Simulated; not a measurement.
Rows from a G0W0 calculation on ZrO2 (P4_2/nmc) (G0W0 on PBE+U, plane waves, PAW; PAW set soft_1; 4×4×4 mesh, 279 empty bands, screening to 150 eV, PAW set soft_1 files), in eV. Spin-orbit coupling is left out.

```tsv
row	k	band	start	Σx	Σc at the solution	Vxc
A	Γ	c2	16.810	-10.565	-4.982	-15.626
B	(-0.500, -0.500, -0.500)	c1	17.615	-11.108	-5.641	-16.825
C	Γ	c1	16.535	-10.367	-5.295	-15.532
D	(-0.500, -0.500, -0.500)	v1	11.610	-26.392	4.432	-21.228
E	Γ	v1	11.502	-25.914	4.498	-20.653
```

Work out each quasiparticle level and how far it moved.

The quasiparticle equation reads E = start + Σx + Σc(E) − Vxc.

```tsv
row	E (eV)	shift (eV)
A	16.889	+0.078
B	17.691	+0.076
C	16.405	−0.130
D	10.877	−0.732
E	10.739	−0.763
```

Limits: not at the basis limit; no spin-orbit coupling; coarse k mesh.

Wall times in the study that this comes from, which may hold more runs than are used here (G0W0, ZrO2, 6 atoms, 279 empty bands, screening cutoff 150 eV, contour deformation), all on 1 × NVIDIA H100 80GB HBM3 (shared by up to 3 runs) with 4 threads of AMD EPYC 7R13 (Zen 3), shared host:

| level | k-mesh | cutoff | runs | wall time |
| --- | --- | --- | --- | --- |
| PBE | 4×4×4 | 420 eV | 1 | 24 s |
| PBEh | 4×4×4 | 420 eV | 5 | 38 to 53 s each |
| Hartree-Fock | 4×4×4 | 420 eV | 1 | 44 s |
| PBE+U | 4×4×4 | 420 eV | 3 | 13 to 18 s each |
| PBE | 4×4×2 | 420 eV | 1 | 11 s |
| PBE | 4×4×2 | 930 eV | 1 | 12 s |
| PBE | 4×4×2 | 1240 eV | 1 | 12 s |
| PBE | 4×4×2 | 2805 eV | 1 | 37 s |

[Paths, hosts, dates, memory and timing lines, banners, echoed tables and standing remarks are left out of the program output.]

[Logs are printed without paths, hosts, clocks, repeated set-up lines and the standing remarks that a program may print on its own settings, such as how far it seeks lower states.]

[Runs of the session that timed out or met a known fault of the program may be left out.]

[Cells called generated may have been cut or substituted from an entry of the Crystallography Open Database or the Materials Project.]

[Hosts, paths, dates, database ids (printed as entryN), source tags and the programs' standing remarks are cut or masked in the printed files.]
